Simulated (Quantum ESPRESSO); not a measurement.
# BP: pressure against volume, fitted and tested on a withheld row

System: BP, 1 B and 1 P in the cell, space group F-43m. From the study “BP (F-43m): from strain to phonon shift”.

Method: DFT LDA, scalar-relativistic, plane waves, PseudoDojo norm-conserving pseudopotentials (Quantum ESPRESSO 7.5). Settings shared by all rows: cutoff 84 Ry, 12×12×12 k-mesh, fixed occupations, SCF threshold 1.00e-12 Ry.

Each row is one run; the cell is scaled evenly and the fractional positions agree within 0.0002.

The table, with one value held back (times on 4 MPI ranks of Arm Neoverse V1, shared host):

```
volume (Å³/atom)  pressure (GPa)   time
          10.615           12.12  6.3 s
          10.954               ?    6 s
          11.293           -0.01  5.5 s
          11.632           -4.90  6.1 s
          11.971           -9.14  5.7 s
```

**Question.** What pressure should the row at volume = 10.954 Å³/atom hold? Fit a suitable law to the other rows.

**Law.** The bulk modulus is B = −dP/d ln V, and it changes with volume, so the pressure is fitted as a parabola in u = ln(V/11.293). In symbols, P = c0 + c1 u + c2 u², with pressure in GPa.

**Fit.** Least squares on 4 rows gives c0 = -0.0016386, c1 = -175.622 and c2 = 325.217.

```csv
volume (Å³/atom),u,computed,fit,computed − fit
10.615,-0.061915,12.12,12.119,0.001
11.293,0,-0.01,-0.002,-0.008
11.632,0.029577,-4.90,-4.911,0.011
11.971,0.058304,-9.14,-9.136,-0.004
```

At V = 11.293, where u = 0, the slope gives B = −dP/d ln V = 176 GPa. The fit crosses zero pressure at u = -9.3e-6, V = 11.29 Å³/atom.

**Prediction.** At volume = 10.954 Å³/atom, u = -0.030478, so the law predicts 5.653 GPa. The computed value is 5.62 GPa, 0.033 below the prediction (0.6 % of it). The row lies between fitted rows, so this is an interpolation.

[Host names and launcher messages were left out of these logs when they were recorded.]

[Logs are printed without paths, hosts, clocks, repeated set-up lines and the standing remarks that a program may print on its own settings, such as how far it seeks lower states.]

[Hosts, paths, dates, database ids (printed as entryN), source tags and the programs' standing remarks are cut or masked in the printed files.]
